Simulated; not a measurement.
Records of electronic-structure calculations.

### Void in SrCl2 (90 atoms) in motion

The cell holds 90 atoms: 30 Sr and 60 Cl. Its edges and angles: a = 13.953 Å, b = 13.953 Å, c = 13.953 Å, α = 90.0°, β = 90.0°, γ = 90.0°. It derives from SrCl2 (fluorite-type), repeated 2×2×2. fluorite-type SrCl2 (a = 6.977 A), 2 x 2 x 2 conventional cells, the 2 Sr, 4 Cl nearest the centre removed; not relaxed, displaced by a Gaussian of 0.02 A. Nearest the centre at fractional (0.528, 0.505, 0.531): Cl52 at 2.90 Å, Cl32 at 3.16 Å, Cl23 at 3.20 Å, Cl3 at 3.62 Å, Sr68 at 4.56 Å, Sr63 at 4.82 Å, Sr42 at 4.89 Å, Sr83 at 4.90 Å.

| Quantity | Value |
| --- | --- |
| method | Kohn-Sham DFT, PBE, PAW (set soft_2), plane waves |
| program | unnamed code |
| settings of one run | cutoff 420 eV, 1×1×1 k-mesh, Gaussian occupations, smearing width 0.025 eV |
| cost | 2 runs, 12 min in all on 4 threads of Arm Neoverse V2, shared host (the runs of this entry) |
| notes | One k-point samples the zone, so gaps and level spacings can miss the band edges. The program’s warnings: xc potential rough in thin density. The run spans 0.08 ps, too short for its means to be equilibrium values. The pressure of 1.8 GPa is that of one thermal frame at a volume set beforehand, without the kinetic term. The main run has no spin polarisation, so any moments at edges, vacancies or dangling bonds can’t form in it. |
| mean temperature, second half | 407.3 K |
| temperature swing, second half | 52.56 K |
| slope of the conserved energy against time, by least squares | 0.0651 meV/atom/ps |
| free energy per atom | -1903.4931 eV/atom |
| density | 2.907 g/cm³ |
| pressure | 1.751 GPa |
| r.m.s. force component | 0.351 eV/Å |
| spacing of highest filled and lowest empty level | 4.449 eV |
| wall time of the 2 DFT runs | 12 min |

Over the second half of 80 fs the temperature averages 407 K, rising from about 346 to 478 K (means over the first and last quarter of that half). The conserved energy stays within 0.034 meV/atom, peak to peak. The mean temperature of 407 K lies well off the 600 K of the input, so the thermostat hasn't yet brought the run to equilibrium.

[Hosts, paths, dates, database ids (printed as entryN), source tags and the programs' standing remarks are cut or masked in the printed files.]
